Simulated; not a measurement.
# Lattice dynamics of SmB2 (P6/mmm), part 2 of 2

Task: relax SmB2 (P6/mmm), then find its harmonic phonons.

DFT PBEsol, scalar-relativistic, plane waves, PAW.

So far. Step 8 (Tight relaxation): The forces vanish by symmetry and the pressure is -0.002 GPa, within the tolerances set. The cell now holds 12.15 Å³/atom. Step 9 (Zone-centre response): Before it was imposed, the acoustic sum rule was missed by 2.2e-5 eV/Å². Small misses are needed for a sound result but don't prove that mesh and cutoff are converged. The lowest optical mode is real, 277 cm⁻¹. The relaxed cell has a = 3.209, c = 4.086 Å (conventional setting).

In doubt: a part-filled 4f shell, where there is one, can sit in one of many states (steps 2, 3, 4, 5, 7, 8, 9, 10), so energies may not be the lowest and differences between runs may mislead; derivatives with an open 4f shell can jump between states (steps 2, 3, 4, 5, 7, 8, 9, 10), which bears on forces and vibrations; warnings of the run leave room for a lower electronic state (steps 4, 5), so energies may not be the lowest and differences between runs may mislead.

## 10. Response at finite wavevector

Stability and thermal properties need the whole zone. Linear response on a 3×3×4 q mesh gives force constants as far as a supercell of that size would.

input.yaml reads:

```yaml
crystal:
  lattice:
    - [3.2094846073, 0.0, 0.0]
    - [-1.6047423036, 2.7794952029, 0.0]
    - [0.0, 0.0, 4.0861234538]
  atoms:
    - { symbol: Sm, position: [0.0, 0.0, 0.0], spin: 5.91 }
    - { symbol: B, position: [0.3333333333, 0.6666666667, 0.5] }
    - { symbol: B, position: [0.6666666667, 0.3333333333, 0.5] }
kpoints:
  mp_grid: { grid: [15, 15, 12] }
hamiltonian:
  xc: pbesol
scf:
  occupations: { method: gaussian, width: 0.15 }
output:
  eigenvalues: true
  populations: true
magnetization:
  spin_polarized: true
phonons:
  method: dfpt
  qmesh: [3, 3, 4]
  temperatures: { t_max: 1000, t_step: 50 }
  qpath:
    path:
      - [[0.0, 0.0, 0.0], [0.5, 0.0, 0.0], [0.33333333, 0.33333333, 0.0], [0.0, 0.0, 0.0], [0.0, 0.0, 0.5], [0.5, 0.0, 0.5], [0.33333333, 0.33333333, 0.5], [0.0, 0.0, 0.5]]
      - [[0.5, 0.0, 0.5], [0.5, 0.0, 0.0]]
      - [[0.33333333, 0.33333333, 0.5], [0.33333333, 0.33333333, 0.0]]
    npoints: 10
```

Command:

```console
dft run input.yaml --threads 4 --pin off --max-ram 14336MiB --backend cpu --events-out ev --progress --plain --runs-dir out
```

It took 16 min on 4 threads of Arm Neoverse V1, shared host; peak memory 4.9 GiB.

This step gave:

```yaml
sum_rule_residual_before_enforcement: 4.76e-5 eV/Å²
lowest_frequency_on_the_path: 0 cm⁻¹
highest_frequency_on_the_path_or_at_a_solved_wavevector: 650.4 cm⁻¹
mean_frequency: 370.1 cm⁻¹
debye_temperature_second_moment: 785 K
logarithmic_mean_frequency: 291.8 cm⁻¹
lowest_mode_on_the_q_mesh_acoustic_modes_at_gamma_apart: 74.73 cm⁻¹
zero_point_energy_per_atom: 68.82 meV
heat_capacity_at_300_k: 18.60 J/(mol atoms K)
vibrational_entropy_at_300_k: 20.24 J/(mol atoms K)
edges_of_the_widest_gap_between_branches_on_path_and_mesh: 149, 260.1 cm⁻¹
```

Frequencies (cm⁻¹) solved at each irreducible wavevector; negative means imaginary. Frequencies by wavevector, by row:

| q in reciprocal lattice units | star | mode 1 | mode 2 | mode 3 | mode 4 | mode 5 | mode 6 | mode 7 | mode 8 | mode 9 |
| --- | --- | --- | --- | --- | --- | --- | --- | --- | --- | --- |
| 0 0 0 | 1 | 0 | 0 | 0 | 277.3 | 277.3 | 317.9 | 558.9 | 558.9 | 590.9 |
| 0 0 0.25 | 2 | 76.3 | 76.3 | 103.6 | 269.9 | 269.9 | 335.2 | 545.1 | 545.1 | 570 |
| 0 0 -0.5 | 1 | 113.2 | 113.2 | 141.1 | 260.1 | 260.1 | 358.2 | 541.7 | 541.7 | 573.6 |
| 0 0.3333 0 | 6 | 74.7 | 112.4 | 134.6 | 383.4 | 393.8 | 495.7 | 541.9 | 582.3 | 640.9 |
| 0 0.3333 0.25 | 12 | 90 | 94.3 | 126.6 | 378.4 | 395.9 | 497.2 | 538.8 | 585 | 638.6 |
| 0 0.3333 -0.5 | 6 | 88.5 | 103.2 | 109.4 | 378.8 | 397.8 | 500.5 | 543.9 | 584.6 | 635.3 |
| 0.3333 0.3333 0 | 2 | 118.5 | 125.3 | 125.3 | 471.6 | 471.6 | 548 | 548 | 581.1 | 582 |
| 0.3333 0.3333 0.25 | 4 | 109.3 | 121.8 | 121.8 | 462.1 | 462.1 | 556.7 | 556.7 | 571.6 | 578.1 |
| 0.3333 0.3333 -0.5 | 2 | 89.2 | 117 | 117 | 456.8 | 456.8 | 556.8 | 565.2 | 565.2 | 574.1 |

Interpolated from a 3×3×4 q mesh. The phonon branches at the labelled points (cm⁻¹):

| point | branch 1 | branch 2 | branch 3 | branch 4 | branch 5 | branch 6 | branch 7 | branch 8 | branch 9 |
| --- | --- | --- | --- | --- | --- | --- | --- | --- | --- |
| Γ | 0 | 0 | 0 | 277 | 277 | 318 | 559 | 559 | 591 |
| halfway | 64 | 99 | 117 | 352 | 355 | 430 | 564 | 581 | 621 |
| M | 84 | 119 | 149 | 437 | 441 | 497 | 561 | 573 | 650 |
| halfway | 100 | 119 | 142 | 448 | 479 | 493 | 554 | 579 | 629 |
| K | 118 | 125 | 125 | 472 | 472 | 548 | 548 | 581 | 582 |
| halfway | 76 | 106 | 122 | 365 | 387 | 452 | 555 | 586 | 627 |
| Γ | 0 | 0 | 0 | 277 | 277 | 318 | 559 | 559 | 591 |
| halfway | 76 | 76 | 104 | 270 | 270 | 335 | 545 | 545 | 570 |
| A | 113 | 113 | 141 | 260 | 260 | 358 | 542 | 542 | 574 |
| halfway | 87 | 105 | 118 | 355 | 364 | 434 | 561 | 579 | 613 |
| L | 101 | 102 | 102 | 413 | 445 | 508 | 567 | 578 | 645 |
| halfway | 95 | 109 | 110 | 422 | 487 | 495 | 559 | 575 | 626 |
| H | 89 | 117 | 117 | 457 | 457 | 557 | 565 | 565 | 574 |
| halfway | 85 | 107 | 113 | 369 | 390 | 455 | 554 | 582 | 622 |
| A | 113 | 113 | 141 | 260 | 260 | 358 | 542 | 542 | 574 |
| jump to L | 101 | 102 | 102 | 413 | 445 | 508 | 567 | 578 | 645 |
| halfway | 93 | 112 | 128 | 423 | 441 | 499 | 565 | 579 | 649 |
| M | 84 | 119 | 149 | 437 | 441 | 497 | 561 | 573 | 650 |
| jump to H | 89 | 117 | 117 | 457 | 457 | 557 | 565 | 565 | 574 |
| halfway | 109 | 122 | 122 | 462 | 462 | 557 | 557 | 572 | 578 |
| K | 118 | 125 | 125 | 472 | 472 | 548 | 548 | 581 | 582 |

Tetrahedra on a 24×24×16 mesh, mean over bins of 10 cm-1. Interpolated from a 3×3×4 q mesh. The phonon density of states by wavenumber; read off at these points:

wavenumber (cm⁻¹), phonon density of states (1/cm⁻¹/cell) and a bar:
```
        5     0.0000 
       35     0.0012 #
       65     0.0076 ####
       95     0.0486 #######################
      105     0.0640 ##############################
      125     0.0376 ##################
      155     0.0000 
      195     0.0000 
      225     0.0000 
      255     0.0000 
      285     0.0032 #
      315     0.0040 ##
      345     0.0110 #####
      375     0.0134 ######
      405     0.0155 #######
      415     0.0182 #########
      435     0.0176 ########
      465     0.0085 ####
      505     0.0214 ##########
      535     0.0214 ##########
      565     0.0285 #############
      585     0.0562 ##########################
      595     0.0058 ###
      625     0.0166 ########
      635     0.0283 #############
      655     0.0003
```

The partial phonon density of states has structure finer than the step of the table below, so its rows give means over 20 cm⁻¹, whole bins alone (the curve runs from -10 to 680 cm⁻¹). Peaks (cm⁻¹: height): B 415.2: 0.0180, 580.1: 0.0606, 636.5: 0.0257; Sm 107.2: 0.0617.

Phonopy on the run's constants, 21x21x13 mesh, Gaussian sigma 4.9 cm-1. Interpolated from a 3×3×4 q mesh. Table of partial phonon density of states by wavenumber; means over each step; values in 1/cm⁻¹/cell:

| wavenumber (cm⁻¹) | B | Sm |
| --- | --- | --- |
| 0 | 2.8e-6 | 2.9e-5 |
| 20 | 4.4e-5 | 3.6e-4 |
| 40 | 1.7e-4 | 0.00162 |
| 60 | 4.4e-4 | 0.00596 |
| 80 | 0.00108 | 0.0234 |
| 100 | 0.00107 | 0.0536 |
| 120 | 5.5e-4 | 0.0468 |
| 140 | 1.2e-4 | 0.0143 |
| 160 | 1.6e-6 | 4.2e-4 |
| 180 | 0 | 0 |
| 200 | 0 | 0 |
| 220 | 0 | 0 |
| 240 | 1.0e-6 | 0 |
| 260 | 4.9e-4 | 1.6e-5 |
| 280 | 0.00238 | 1.5e-4 |
| 300 | 0.00324 | 1.7e-4 |
| 320 | 0.00513 | 2.8e-4 |
| 340 | 0.00902 | 4.2e-4 |
| 360 | 0.0143 | 5.8e-4 |
| 380 | 0.0125 | 4.6e-4 |
| 400 | 0.0143 | 4.0e-4 |
| 420 | 0.0171 | 3.2e-4 |
| 440 | 0.0159 | 1.2e-4 |
| 460 | 0.0100 | 4.9e-5 |
| 480 | 0.0109 | 4.8e-5 |
| 500 | 0.0179 | 4.8e-5 |
| 520 | 0.0168 | 4.4e-5 |
| 540 | 0.0218 | 6.9e-5 |
| 560 | 0.0312 | 9.7e-5 |
| 580 | 0.0463 | 1.6e-4 |
| 600 | 0.0103 | 2.1e-5 |
| 620 | 0.0143 | 1.9e-5 |
| 640 | 0.0207 | 2.5e-5 |
| 660 | 0.00201 | 9.8e-7 |

Harmonic thermodynamic functions per atom, from the density of states. Interpolated from a 3×3×4 q mesh. Thermodynamic functions, by row:

| T (K) | F_vib (meV/atom) | S (J/mol-atom/K) | C_V (J/mol-atom/K) |
| --- | --- | --- | --- |
| 0 | 68.82 | 0 | 0 |
| 50 | 68.55 | 1.939 | 4.177 |
| 100 | 66.45 | 6.077 | 7.858 |
| 200 | 56.23 | 13.54 | 14.3 |
| 300 | 38.65 | 20.24 | 18.6 |
| 400 | 14.64 | 25.94 | 20.91 |
| 500 | -14.81 | 30.76 | 22.2 |
| 600 | -48.88 | 34.88 | 22.98 |
| 700 | -86.92 | 38.46 | 23.47 |
| 800 | -128.4 | 41.62 | 23.8 |
| 900 | -173.1 | 44.43 | 24.03 |
| 1000 | -220.5 | 46.97 | 24.2 |

Harmonic mean-square displacement, third of the trace. Interpolated from a 3×3×4 q mesh. Mean square displacements, by row:

| T (K) | Sm1 U_eq (Å²) | B2 U_eq (Å²) | B3 U_eq (Å²) |
| --- | --- | --- | --- |
| 0 | 0.0011 | 0.00341 | 0.00341 |
| 100 | 0.00192 | 0.0037 | 0.0037 |
| 300 | 0.00509 | 0.00537 | 0.00537 |
| 600 | 0.01004 | 0.00908 | 0.00908 |

Symmetry leaves 9 wavevectors to solve. The lowest mode among them, the acoustic zeros apart, lies at q = (0, 0.333, 0) and is real, 74.7 cm⁻¹.

## 11. What came out

```
space group after relaxation (within 0.01 Å)            : P6/mmm
volume per atom                                         : 12.2 Å³
electronic character                                    : no gap on this mesh
highest optical mode at the zone centre (no LO-TO term) : 591 cm⁻¹
lowest optical zone-centre mode                         : 277 cm⁻¹
lowest mode on the q mesh (acoustic modes at Γ apart)   : 74.7 cm⁻¹
highest frequency on the path or at a solved wavevector : 650 cm⁻¹
zero-point energy per atom                              : 68.8 meV
heat capacity at 300 K                                  : 18.6 J/(mol atoms K)
vibrational entropy at 300 K                            : 20.2 J/(mol atoms K)
Debye temperature (second moment)                       : 785 K
imaginary modes on the 3×3×4 q mesh                     : none
net magnetic moment of the cell as run                  : 5.70 μB
```

What this shows: The structure is a minimum as far as tested: no mode is imaginary at the 9 irreducible wavevectors of the 3×3×4 mesh, and the softest away from the acoustic zeros lies at 75 cm⁻¹. The optical modes at Γ span 277 to 591 cm⁻¹. The highest mode in this list at Γ, 590.9 cm⁻¹, is mostly motion of B (100 % of the kinetic energy). On the path and the mesh, the widest gap between branches runs from 149 to 260 cm⁻¹. The magnetic state is the one that the run reached from its starting moments; a lower one was not ruled out. With no gap, or one that is small against the smearing, the frequencies hang on the k mesh and the smearing, most of all near Kohn anomalies. The 4f shell is treated without a U, so valence and screening may be off. Spin-orbit coupling is left out, which can matter for the heavy elements here. These are harmonic frequencies at zero temperature: anharmonic shifts, linewidths and thermal expansion are left out.

[Logs are printed without paths, hosts, clocks, repeated set-up lines and the standing remarks that a program may print on its own settings, such as how far it seeks lower states.]

[Hosts, paths, dates, database ids (printed as entryN), source tags and the programs' standing remarks are cut or masked in the printed files.]
